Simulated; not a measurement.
## MgF2 (P4_2/mnm): I_F, q = +1

Wanted: the geometry of I_F at charge +1 in MgF2 (P4_2/mnm), and the states that it brings. We take a cell of 72 host atoms with 1 F taken out and 1 I put in.

Method: plane-wave PAW DFT, PBEsol; relaxation and single points of a defect supercell at fixed charge in a uniform background.

### 1. The structure

The cell holds 72 atoms: 24 Mg, 47 F and 1 I. Its edges and angles: a = 9.279 Å, b = 9.279 Å, c = 9.191 Å, α = 90.0°, β = 90.0°, γ = 90.0°. It derives from MgF2 (space group P4_2/mnm). Nearest the centre at fractional (0.402, 0.598, 0.500): I28 at 0.00 Å, Mg25 at 1.99 Å, Mg62 at 2.00 Å, Mg68 at 2.00 Å, F48 at 2.58 Å, F29 at 2.82 Å, F15 at 2.82 Å, F35 at 2.82 Å. The cell carries charge +1.

Known beforehand: the electronic dielectric constant, (2.03, 2.03, 2.06), and the static one, (5.73, 5.73, 4.84), from a response run on this crystal (DFPT, PBEsol) at that run's own cell.

The cell's shortest repeat is 9.2 Å.

The run is spin-polarised, with the moment locked to 1 μB.

### 2. Relaxing the atoms, PBEsol

Random displacements of about 0.05 Å break the site symmetry at the start, so that the relaxation can reach a distorted minimum if there is one. Forces are taken at one point at (¼, ¼, ¼). The cell holds 1 electron fewer than the neutral one, with a uniform background that keeps it neutral on the whole. The electron count is odd, so at least one spin is unpaired; this run locks the moment at 1 μB.

qp1_M1.relax/input.yaml reads:

```yaml
crystal:
  lattice:
    - [9.27873723, 0.0, 0.0]
    - [0.0, 9.27873723, 0.0]
    - [0.0, 0.0, 9.19092355]
  atoms:
    - { symbol: Mg, position: [0.25, 0.25, 0.16666667] }
    - { symbol: Mg, position: [0.0, 0.0, 0.0] }
    - { symbol: F, position: [0.34826869, 0.34826869, 0.0] }
    - { symbol: F, position: [0.40173131, 0.09826869, 0.16666667] }
    - { symbol: F, position: [0.15173131, 0.15173131, 0.0] }
    - { symbol: F, position: [0.09826869, 0.40173131, 0.16666667] }
    - { symbol: Mg, position: [0.25, 0.25, 0.5] }
    - { symbol: Mg, position: [0.0, 0.0, 0.33333333] }
    - { symbol: F, position: [0.34826869, 0.34826869, 0.33333333] }
    - { symbol: F, position: [0.40173131, 0.09826869, 0.5] }
    - { symbol: F, position: [0.15173131, 0.15173131, 0.33333333] }
    - { symbol: F, position: [0.09826869, 0.40173131, 0.5] }
    - { symbol: Mg, position: [0.25, 0.25, 0.83333333] }
    - { symbol: Mg, position: [0.0, 0.0, 0.66666667] }
    - { symbol: F, position: [0.34826869, 0.34826869, 0.66666667] }
    - { symbol: F, position: [0.40173131, 0.09826869, 0.83333333] }
    - { symbol: F, position: [0.15173131, 0.15173131, 0.66666667] }
    - { symbol: F, position: [0.09826869, 0.40173131, 0.83333333] }
    - { symbol: Mg, position: [0.25, 0.75, 0.16666667] }
    - { symbol: Mg, position: [0.0, 0.5, 0.0] }
    - { symbol: F, position: [0.34826869, 0.84826869, 0.0] }
    - { symbol: F, position: [0.40173131, 0.59826869, 0.16666667] }
    - { symbol: F, position: [0.15173131, 0.65173131, 0.0] }
    - { symbol: F, position: [0.09826869, 0.90173131, 0.16666667] }
    - { symbol: Mg, position: [0.25, 0.75, 0.5] }
    - { symbol: Mg, position: [0.0, 0.5, 0.33333333] }
    - { symbol: F, position: [0.34826869, 0.84826869, 0.33333333] }
    - { symbol: I, position: [0.40173131, 0.59826869, 0.5] }
    - { symbol: F, position: [0.15173131, 0.65173131, 0.33333333] }
    - { symbol: F, position: [0.09826869, 0.90173131, 0.5] }
    - { symbol: Mg, position: [0.25, 0.75, 0.83333333] }
    - { symbol: Mg, position: [0.0, 0.5, 0.66666667] }
    - { symbol: F, position: [0.34826869, 0.84826869, 0.66666667] }
    - { symbol: F, position: [0.40173131, 0.59826869, 0.83333333] }
    - { symbol: F, position: [0.15173131, 0.65173131, 0.66666667] }
    - { symbol: F, position: [0.09826869, 0.90173131, 0.83333333] }
    - { symbol: Mg, position: [0.75, 0.25, 0.16666667] }
    - { symbol: Mg, position: [0.5, 0.0, 0.0] }
    - { symbol: F, position: [0.84826869, 0.34826869, 0.0] }
    - { symbol: F, position: [0.90173131, 0.09826869, 0.16666667] }
    - { symbol: F, position: [0.65173131, 0.15173131, 0.0] }
    - { symbol: F, position: [0.59826869, 0.40173131, 0.16666667] }
    - { symbol: Mg, position: [0.75, 0.25, 0.5] }
    - { symbol: Mg, position: [0.5, 0.0, 0.33333333] }
    - { symbol: F, position: [0.84826869, 0.34826869, 0.33333333] }
    - { symbol: F, position: [0.90173131, 0.09826869, 0.5] }
    - { symbol: F, position: [0.65173131, 0.15173131, 0.33333333] }
    - { symbol: F, position: [0.59826869, 0.40173131, 0.5] }
    - { symbol: Mg, position: [0.75, 0.25, 0.83333333] }
    - { symbol: Mg, position: [0.5, 0.0, 0.66666667] }
    - { symbol: F, position: [0.84826869, 0.34826869, 0.66666667] }
    - { symbol: F, position: [0.90173131, 0.09826869, 0.83333333] }
    - { symbol: F, position: [0.65173131, 0.15173131, 0.66666667] }
    - { symbol: F, position: [0.59826869, 0.40173131, 0.83333333] }
    - { symbol: Mg, position: [0.75, 0.75, 0.16666667] }
    - { symbol: Mg, position: [0.5, 0.5, 0.0] }
    - { symbol: F, position: [0.84826869, 0.84826869, 0.0] }
    - { symbol: F, position: [0.90173131, 0.59826869, 0.16666667] }
    - { symbol: F, position: [0.65173131, 0.65173131, 0.0] }
    - { symbol: F, position: [0.59826869, 0.90173131, 0.16666667] }
    - { symbol: Mg, position: [0.75, 0.75, 0.5] }
    - { symbol: Mg, position: [0.5, 0.5, 0.33333333] }
    - { symbol: F, position: [0.84826869, 0.84826869, 0.33333333] }
    - { symbol: F, position: [0.90173131, 0.59826869, 0.5] }
    - { symbol: F, position: [0.65173131, 0.65173131, 0.33333333] }
    - { symbol: F, position: [0.59826869, 0.90173131, 0.5] }
    - { symbol: Mg, position: [0.75, 0.75, 0.83333333] }
    - { symbol: Mg, position: [0.5, 0.5, 0.66666667] }
    - { symbol: F, position: [0.84826869, 0.84826869, 0.66666667] }
    - { symbol: F, position: [0.90173131, 0.59826869, 0.83333333] }
    - { symbol: F, position: [0.65173131, 0.65173131, 0.66666667] }
    - { symbol: F, position: [0.59826869, 0.90173131, 0.83333333] }
  host:
    repeats: [2, 2, 3]
    atoms:
      - { symbol: Mg, position: [0.5, 0.5, 0.5] }
      - { symbol: Mg, position: [0.0, 0.0, 0.0] }
      - { symbol: F, position: [0.69653738, 0.69653738, 0.0] }
      - { symbol: F, position: [0.80346262, 0.19653738, 0.5] }
      - { symbol: F, position: [0.30346262, 0.30346262, 0.0] }
      - { symbol: F, position: [0.19653738, 0.80346262, 0.5] }
total_charge: 1
basis:
  ecutwfc: 420
  xc_grid: 2
hamiltonian:
  xc: pbesol
  pseudopotentials: { kind: paw, paw: { folder: soft_1 }, xc_functional: pbe }
kpoints:
  mp_grid: { grid: [1, 1, 1], shift: [0.25, 0.25, 0.25] }
magnetization:
  spin_polarized: true
  initial_magnetization: 1
  spin_locking: { lock_magnetization: hard }
scf:
  occupations: { method: fixed }
  max_iter: 100
output:
  forces: true
  charged_corrections:
    epsilon: [2.03, 2.03, 2.06]
    static_epsilon: [5.73, 5.73, 4.84]
    defect_position: [0.401731, 0.598269, 0.5]
relax:
  f_tol: 0.02
  max_steps: 80
  random_displacement: { amplitude: 0.05, seed: 9945 }
checkpoint:
  write: "../qp1_M1.relax.run"
  compress: false
  write_wavefunctions: true
  write_every: 100000
```

The run is started by

```sh
dft run input.yaml --threads 4 --pin off --max-ram 7536MiB --backend cpu --events-out ev --progress --plain --runs-dir out
```

Numbers of over 12 decimals in the logs are rounded to 6 here.

The log of the run:

```text
[... repeated set-up lines and file paths are left out, and long positions are rounded to six places ...]
Engine: dft, aarch64-unknown-linux-gnu
Pseudopotentials: kind: paw
Pseudopotential: Mg, paw, valence charge 10, recommended cutoff 420 eV (normal), soft_1/Mg.paw
Pseudopotential: F, paw, valence charge 7, recommended cutoff 420 eV (normal), soft_1/F.paw
Pseudopotential: I, paw, valence charge 17, recommended cutoff 420 eV (normal), soft_1/I.paw
Functional definition: PBEsol
  exchange = pbesol_x
  correlation = pbesol_c
Crystal: 72 atoms, lattice volume = 791.292 Å³
Basis set: ecut = 420 eV, 15483 PW (Γ), exchange–correlation on 128×128×128 points (8 copies of the dense FFT grid, shifted against one another)
Bands: 365, of which v1, the nominal top of the filled ones, is band 293 counted from 1 (292 counted from 0)
Symmetry: 1 space group operations
k-points: 1
Non-local potential: Mg, projectors of the file, l = 0: 3, l = 1: 2, l = 2: 1
Non-local potential: F, projectors of the file, l = 0: 2, l = 1: 2, l = 2: 1
Non-local potential: I, projectors of the file, l = 0: 2, l = 1: 2, l = 2: 2, l = 3: 1
PAW form: soft (Blöchl's): semilocal exchange-correlation on the pseudo side does not see the compensation charge
PAW frozen core: Mg, regenerated for the run's functional, and the local potential with it (the file was generated under x = pbe(κ = 0.804, μ = 0.219515), c = pbe(β = 0.066725))
PAW frozen core: F, regenerated for the run's functional, and the local potential with it (the file was generated under x = pbe(κ = 0.804, μ = 0.219515), c = pbe(β = 0.066725))
PAW frozen core: I, regenerated for the run's functional, and the local potential with it (the file was generated under x = pbe(κ = 0.804, μ = 0.219515), c = pbe(β = 0.066725))
PAW one-centre angular grid: Mg, 110 points (default); XC on 64 Gauss nodes
PAW one-centre angular grid: F, 110 points (default); XC on 64 Gauss nodes
PAW one-centre angular grid: I, 590 points (default); XC on 64 Gauss nodes
Initial density: superposition of atomic densities (chi_scale 0.1, normalization cell, long waves kept (reshape's long-wave potential 0.82 eV rms))
Starting moments: Σ|m| = 1 μB on 72 of 72 sites
Initial wavefunctions: pseudopotential atomic-orbital guess
Functional: x = pbesol(κ = 0.804, μ = 0.123457), c = pbesol(β = 0.046)
SCF iter   1: F=—  HF=-91087.466447 eV  |F-HF|=—  |Δ(HF+E_count)|=         —  Δρ=6.34e-2 (↑5.98e-2 ↓6.34e-2)  dr2=9.96e1  dr2_m=2.60e-1  M=1.000 μB ∫|m|=1.057 μB  β_m=0.30  ethr=3.10e-3  ⟨swp⟩=6.0  Hψ=2206  notcnv=0  defer=136
preconditioner: auto → Resta (q_TF=auto, 2.594 Å⁻¹)  ε∞=3.1  [insulator: Δε(μ)=0.233 eV  Ē_g=17.880 eV  n_scr=250 (ndim 8)  ℏωp=25.8 eV  f_vac=0.004  ε∞_Penn≈3.1]
spin=Collinear: Resta preconditioning applied to the charge; magnetization (m = ρ↑ − ρ↓) channel mixes plain (no charge-response kernel on spin).
SCF iter   2: F=—  HF=-91064.848810 eV  |F-HF|=—  |Δ(HF+E_count)|=    2.26e1  Δρ=3.66e-2 (↑3.46e-2 ↓3.66e-2)  dr2=3.97e1  dr2_m=5.19e-2  M=1.000 μB ∫|m|=1.049 μB  β_m=0.49  ethr=3.10e-3  ⟨swp⟩=2.5  Hψ=1329  notcnv=0  defer=140
SCF iter   3: F=—  HF=-91053.713887 eV  |F-HF|=—  |Δ(HF+E_count)|=    1.11e1  Δρ=1.59e-2 (↑1.21e-2 ↓1.59e-2)  dr2=5.51e0  dr2_m=1.86e-1  M=1.000 μB ∫|m|=1.163 μB  β_m=0.56  ethr=3.10e-3  ⟨swp⟩=3.5  Hψ=1326  notcnv=0  defer=140
SCF iter   4: F=—  HF=-91052.666836 eV  |F-HF|=—  |Δ(HF+E_count)|=    1.05e0  Δρ=5.90e-3 (↑5.90e-3 ↓5.73e-3)  dr2=1.00e0  dr2_m=3.27e-2  M=1.000 μB ∫|m|=1.125 μB  β_m=0.63  ethr=9.42e-4  ⟨swp⟩=2.0  Hψ=1082  notcnv=0  defer=140
SCF iter   5: F=—  HF=-91052.492675 eV  |F-HF|=—  |Δ(HF+E_count)|=   1.74e-1  Δρ=2.15e-3 (↑1.79e-3 ↓2.15e-3)  dr2=1.26e-1  dr2_m=1.23e-3  M=1.000 μB ∫|m|=1.107 μB  β_m=0.65  ethr=1.72e-4  ⟨swp⟩=3.0  Hψ=1082  notcnv=0  defer=141
SCF iter   6: F=—  HF=-91052.487065 eV  |F-HF|=—  |Δ(HF+E_count)|=   5.61e-3  Δρ=7.80e-4 (↑7.05e-4 ↓7.80e-4)  dr2=1.27e-2  dr2_m=2.61e-4  M=1.000 μB ∫|m|=1.101 μB  β_m=0.79  ethr=2.15e-5  ⟨swp⟩=3.5  Hψ=1061  notcnv=0  defer=141
SCF iter   7: F=—  HF=-91052.495443 eV  |F-HF|=—  |Δ(HF+E_count)|=   8.38e-3  Δρ=6.08e-4 (↑4.51e-4 ↓6.08e-4)  dr2=5.53e-3  dr2_m=1.29e-4  M=1.000 μB ∫|m|=1.099 μB  β_m=0.70  ethr=2.16e-6  ⟨swp⟩=3.0  Hψ=983  notcnv=0  defer=141
SCF iter   8: F=—  HF=-91052.497059 eV  |F-HF|=—  |Δ(HF+E_count)|=   1.62e-3  Δρ=1.50e-4 (↑9.71e-5 ↓1.50e-4)  dr2=3.57e-4  dr2_m=1.49e-5  M=1.000 μB ∫|m|=1.099 μB  β_m=0.69  ethr=9.45e-7  ⟨swp⟩=2.0  Hψ=1117  notcnv=0  defer=141
SCF iter   9: F=—  HF=-91052.497162 eV  |F-HF|=—  |Δ(HF+E_count)|=   1.03e-4  Δρ=6.53e-5 (↑4.64e-5 ↓6.53e-5)  dr2=6.36e-5  dr2_m=2.54e-6  M=1.000 μB ∫|m|=1.099 μB  β_m=0.69  ethr=6.11e-8  ⟨swp⟩=2.0  Hψ=976  notcnv=0  defer=141
SCF iter  10: F=—  HF=-91052.497191 eV  |F-HF|=—  |Δ(HF+E_count)|=   2.91e-5  Δρ=2.52e-5 (↑2.15e-5 ↓2.52e-5)  dr2=1.07e-5  dr2_m=3.40e-7  M=1.000 μB ∫|m|=1.099 μB  β_m=0.71  ethr=1.09e-8  ⟨swp⟩=2.0  Hψ=1049  notcnv=0  defer=141
SCF iter  11: F=-91052.497199 eV  HF=-91052.497198 eV  |F-HF|=8.53e-7  |Δ(HF+E_count)|=   7.11e-6  Δρ=8.27e-6 (↑7.84e-6 ↓8.27e-6)  dr2=1.54e-6  dr2_m=1.97e-8  M=1.000 μB ∫|m|=1.099 μB  ethr=1.71e-9  ⟨swp⟩=3.0  Hψ=1860  notcnv=0
SCF 1 converged in 11 iterations: F = -91052.497199 eV  dr2 = 1.54e-6
  greatest PAW one-centre occupation: 1.001 electrons in one spin orbital (limit 2), on the Mg atom at site 67 (counted from 0), in its partial waves of l = 1
relax step   1: F+E_penalty+E_count = -91052.49719898 eV  Δ(F+E_penalty+E_count) = +0.000e0 eV  max|allowed force component| = 1.259e1 eV/Å  Δτ_max = 0.0000 Å  (11 SCF iters, dr2 threshold 1.00e-5 eV, accepted)
[... the SCF cycles and remarks between the steps are left out from here to the last step ...]
relax step   2: F+E_penalty+E_count = -91058.95616068 eV  Δ(F+E_penalty+E_count) = -6.459e0 eV  max|allowed force component| = 5.103e0 eV/Å  Δτ_max = 0.1948 Å  (6 SCF iters, dr2 threshold 1.00e-4 eV, accepted)
relax step   3: F+E_penalty+E_count = -91061.75228591 eV  Δ(F+E_penalty+E_count) = -2.796e0 eV  max|allowed force component| = 1.264e0 eV/Å  Δτ_max = 0.1972 Å  (6 SCF iters, dr2 threshold 1.00e-4 eV, accepted)
relax step   4: F+E_penalty+E_count = -91062.56516442 eV  Δ(F+E_penalty+E_count) = -8.129e-1 eV  max|allowed force component| = 9.175e-1 eV/Å  Δτ_max = 0.2000 Å  (6 SCF iters, dr2 threshold 9.99e-5 eV, accepted)
relax step   5: F+E_penalty+E_count = -91062.49877242 eV  Δ(F+E_penalty+E_count) = +6.639e-2 eV  max|allowed force component| = 4.723e-1 eV/Å  Δτ_max = 0.1572 Å  (6 SCF iters, dr2 threshold 5.26e-5 eV, rejected (line search))
[...]
relax step  11: F+E_penalty+E_count = -91062.69963646 eV  Δ(F+E_penalty+E_count) = +7.159e-4 eV  max|allowed force component| = 4.120e-2 eV/Å  Δτ_max = 0.0742 Å  (9 SCF iters, rejected (line search))
relax step  12: F+E_penalty+E_count = -91062.70088407 eV  Δ(F+E_penalty+E_count) = -5.317e-4 eV  max|allowed force component| = 1.578e-2 eV/Å  Δτ_max = 0.0238 Å  (8 SCF iters, accepted)
relax step  13: F+E_penalty+E_count = -91062.70096171 eV  Δ(F+E_penalty+E_count) = -7.764e-5 eV  max|allowed force component| = 2.156e-2 eV/Å  Δτ_max = 0.0221 Å  (7 SCF iters, accepted)
relax step  14: F+E_penalty+E_count = -91062.70103798 eV  Δ(F+E_penalty+E_count) = -7.627e-5 eV  max|allowed force component| = 2.990e-2 eV/Å  Δτ_max = 0.0047 Å  (6 SCF iters, accepted)
relax step  15: F+E_penalty+E_count = -91062.70101199 eV  Δ(F+E_penalty+E_count) = +2.598e-5 eV  max|allowed force component| = 2.539e-2 eV/Å  Δτ_max = 0.0254 Å  (6 SCF iters, dr2 threshold 8.94e-7 eV, rejected (line search))
SCF iter   1: F=—  HF=-91062.701534 eV  |F-HF|=—  |Δ(HF+E_count)|=         —  Δρ=8.26e-4 (↑5.80e-4 ↓8.26e-4)  dr2=9.72e-3  dr2_m=3.95e-4  M=1.000 μB ∫|m|=1.107 μB  β_m=0.30  ethr=1.30e-5  ⟨swp⟩=5.5  Hψ=1551  notcnv=0  defer=141
SCF iter   2: F=—  HF=-91062.699872 eV  |F-HF|=—  |Δ(HF+E_count)|=   1.66e-3  Δρ=5.18e-4 (↑3.68e-4 ↓5.18e-4)  dr2=3.42e-3  dr2_m=1.90e-4  M=1.000 μB ∫|m|=1.107 μB  β_m=0.50  ethr=1.66e-6  ⟨swp⟩=2.0  Hψ=1320  notcnv=0  defer=141
SCF iter   3: F=—  HF=-91062.699327 eV  |F-HF|=—  |Δ(HF+E_count)|=   5.45e-4  Δρ=1.08e-4 (↑9.93e-5 ↓1.08e-4)  dr2=1.61e-4  dr2_m=1.41e-5  M=1.000 μB ∫|m|=1.107 μB  β_m=0.73  ethr=5.85e-7  ⟨swp⟩=3.0  Hψ=1139  notcnv=0  defer=141
SCF iter   4: F=—  HF=-91062.699404 eV  |F-HF|=—  |Δ(HF+E_count)|=   7.69e-5  Δρ=7.45e-5 (↑6.24e-5 ↓7.45e-5)  dr2=7.91e-5  dr2_m=1.07e-6  M=1.000 μB ∫|m|=1.107 μB  β_m=0.62  ethr=2.76e-8  ⟨swp⟩=3.0  Hψ=1321  notcnv=0  defer=141
SCF iter   5: F=—  HF=-91062.701208 eV  |F-HF|=—  |Δ(HF+E_count)|=   1.80e-3  Δρ=8.97e-6 (↑8.51e-6 ↓8.97e-6)  dr2=1.02e-6  dr2_m=7.12e-8  M=1.000 μB ∫|m|=1.107 μB  β_m=0.78  ethr=1.35e-8  ⟨swp⟩=2.0  Hψ=1107  notcnv=0  defer=141
SCF iter   6: F=—  HF=-91062.701209 eV  |F-HF|=—  |Δ(HF+E_count)|=   2.29e-7  Δρ=2.59e-6 (↑2.38e-6 ↓2.59e-6)  dr2=1.09e-7  dr2_m=5.65e-9  M=1.000 μB ∫|m|=1.107 μB  β_m=0.84  ethr=1.74e-10  ⟨swp⟩=2.5  Hψ=1132  notcnv=0  defer=141
SCF iter   7: F=-91062.701209 eV  HF=-91062.701209 eV  |F-HF|=2.39e-8  |Δ(HF+E_count)|=   5.60e-8  Δρ=1.51e-6 (↑1.43e-6 ↓1.51e-6)  dr2=3.83e-8  dr2_m=3.34e-10  M=1.000 μB ∫|m|=1.107 μB  ethr=1.71e-11  ⟨swp⟩=4.0  Hψ=2040  notcnv=0
SCF 16 converged in 7 iterations: F = -91062.701209 eV  dr2 = 3.83e-8
relax step  16: F+E_penalty+E_count = -91062.70120855 eV  Δ(F+E_penalty+E_count) = -1.706e-4 eV  max|allowed force component| = 8.488e-3 eV/Å  Δτ_max = 0.0123 Å  (7 SCF iters, accepted)
NSCF: frozen V_eff on 1 k-points
the band table was solved once a step of the walk had ended and its energy, with any forces and stress, was formed, with the checks that follow a solve (3018 applications of the Hamiltonian). They found nothing against the state; [...]
SCF converged after 7 iterations
Stability checked in part: among states of this total moment the steps that led to this state did not find it unstable. No probe was made; neither looks for a lower state of another moment (fixed_total_moment; see scf.lower_state_search)
Magnetization: 1.0000 μB (293.0000 up, 292.0000 down)
Absolute magnetization: 1.0781 μB (∫|ρ↑−ρ↓|, with the PAW one-centre terms)
Spin contamination: 0.0018 ħ² per cell (⟨S²⟩ above its minimum at these occupations)
Per-site moments (μB) at R_I (Å): [(0.000136078, 0.818383), (-2.989034841621997e-6, 0.811001), (0.000139602, 0.820361), [... 69 left out ...]
Free energy (F): -91062.701209 eV
Harris-Foulkes:  -91062.701209 eV  (|F-HF|=2.39e-8)
Internal energy: -91062.701209 eV  (E = F + TS)
E sigma→0 (E₀):  -91062.701209 eV
Fermi energy:    4.209525 (↑ 4.017586, ↓ 4.209525) eV
--- Per-component energies (eV) ---
  E_band       = -9988.096099
  E_kinetic    = 11215.158468
  E_local      = -66864.770999  (includes V_loc(G=0)·N_el)
  E_nonlocal   = 8918.133594
  E_hartree    = 23540.014322
  E_xc         = -4337.098810
  E_vxc        = -5574.740347  (∫ρ·V_xc dr)
  E_paw        = -20977.053292  (= ΣΔE_a)
  E_vpaw       = -4761.929059  (= ΣTr[D̂ρ^β])
  E_aug_tail   = 0.026855  (compensation charges beyond the density's cutoff)
  E_ewald      = -42560.930983
  E_core_change = 3.819637  (= ΣΔE_core)
  E_smearing   = -0.000000  (= −TS)
  E_closure    = 0.000000  (closes the sum)
  E_deformation_potential = 13.300145  (in the stress; not in F)
  Σ components = -91062.701209   (vs F -91062.701209, Δ=0.00e0)
--- Forces (eV/Å), atoms counted from 1 ---
  atom   1  Mg     0.00034205     0.00119741     0.00003960
  atom   2  Mg    -0.00062986    -0.00045653    -0.00021779
  [... 12 atoms left out ...]
  atom  15  F      0.00096991    -0.00112097    -0.00018755
  [... 9 atoms left out ...]
  atom  25  Mg    -0.00279458    -0.00510793    -0.00030891
  [... 2 atoms left out ...]
  atom  28  I     -0.00056297    -0.00848785     0.00053548
  atom  29  F      0.00246764     0.00155000     0.00074438
  [... 3 atoms left out ...]
  atom  33  F      0.00091581     0.00665569     0.00304740
  [... 1 atom left out ...]
  atom  35  F      0.00119804     0.00190397    -0.00006406
  [... 12 atoms left out ...]
  atom  48  F     -0.00285837     0.00092116     0.00014805
  [... 13 atoms left out ...]
  atom  62  Mg    -0.00028157    -0.00157910     0.00005738
  [... 5 atoms left out ...]
  atom  68  Mg    -0.00043548    -0.00260937     0.00012254
  [... 2 atoms left out ...]
  atom  71  F      0.00263170     0.00142187     0.00193332
  [... 1 atom left out ...]
  max |Σ_I F_I| component: 5.00e-5 eV/Å
--- Charged-cell corrections in eV (Makov–Payne, q = +1.000 e, ε = [5.730, 5.730, 4.840]) ---
  F (periodic)     = -91062.701209  (uncorrected; the corrections below are reported, never added to it)
  E_corr1          = +0.406973  (monopole, q²α_M/2ε̄L, of the cell on which ε is isotropic)
  F Makov-Payne    = -91062.294236  (F + E_corr1; no measured alignment; for a localised charge, not one spread in a band: unchecked)
  no potential alignment in this run, which stands beside a crystal: run the host's input off dft write-host-input, and read the two finished runs by dft place-levels (neither reads a slab, a wire or a sheet, whose cell leaves a vacuum)
--- Band table (eV) ---
  k-point 0 ↑: bands = ["-68.1849", "-68.1819", "-68.0893", "-67.9257", [... 357 left out ...] "18.1938", "18.2511", "18.2790", "18.3506"]
  k-point 0 ↓: bands = ["-68.1857", "-68.1828", "-68.0900", "-67.9259", [... 357 left out ...] "18.2064", "18.2790", "18.2862", "18.3584"]
--- Relaxed structure (16 steps of the walk, 12 accepted, 0 SCFs on fresh bases) ---
  F+E_penalty+E_count = -91062.70120855 eV   max|allowed force component| = 8.488e-3 eV/Å
  atoms:
    - { symbol: Mg, position: [0.251416, 0.249344, 0.164579] }
    - { symbol: Mg, position: [0.006387, -0.003936, -3.600232584281675e-5] }
    [... 12 atoms left out ...]
    - { symbol: F, position: [0.365722, 0.333911, 0.668566] }
    [... 9 atoms left out ...]
    - { symbol: Mg, position: [0.204629, 0.795858, 0.500130] }
    [... 2 atoms left out ...]
    - { symbol: I, position: [0.375916, 0.592439, 0.499795] }
    - { symbol: F, position: [0.126520, 0.675591, 0.332052] }
    [... 3 atoms left out ...]
    - { symbol: F, position: [0.336598, 0.858958, 0.664046] }
    [... 1 atom left out ...]
    - { symbol: F, position: [0.126918, 0.675198, 0.667901] }
    [... 12 atoms left out ...]
    - { symbol: F, position: [0.613725, 0.396907, 0.500068] }
    [... 13 atoms left out ...]
    - { symbol: Mg, position: [0.536445, 0.468269, 0.310750] }
    [... 5 atoms left out ...]
    - { symbol: Mg, position: [0.536666, 0.469056, 0.689216] }
    [... 2 atoms left out ...]
    - { symbol: F, position: [0.658781, 0.643239, 0.668199] }
    [... 1 atom left out ...]
```

Elapsed: 5.8 min, on 4 threads of Arm Neoverse V2, shared host; peak memory 3.2 GiB.

(Continued in part 2 of 2.)

[Logs are printed without paths, hosts, clocks, repeated set-up lines and the standing remarks that a program may print on its own settings, such as how far it seeks lower states.]

[Hosts, paths, dates, database ids (printed as entryN), source tags and the programs' standing remarks are cut or masked in the printed files.]

[A defect's name tells the site on which it was built; relaxed atoms can leave that site.]

[For some hosts the program warned that the k-mesh of the response run may be too coarse for force constants and the static dielectric constant; such warnings are not shown here.]
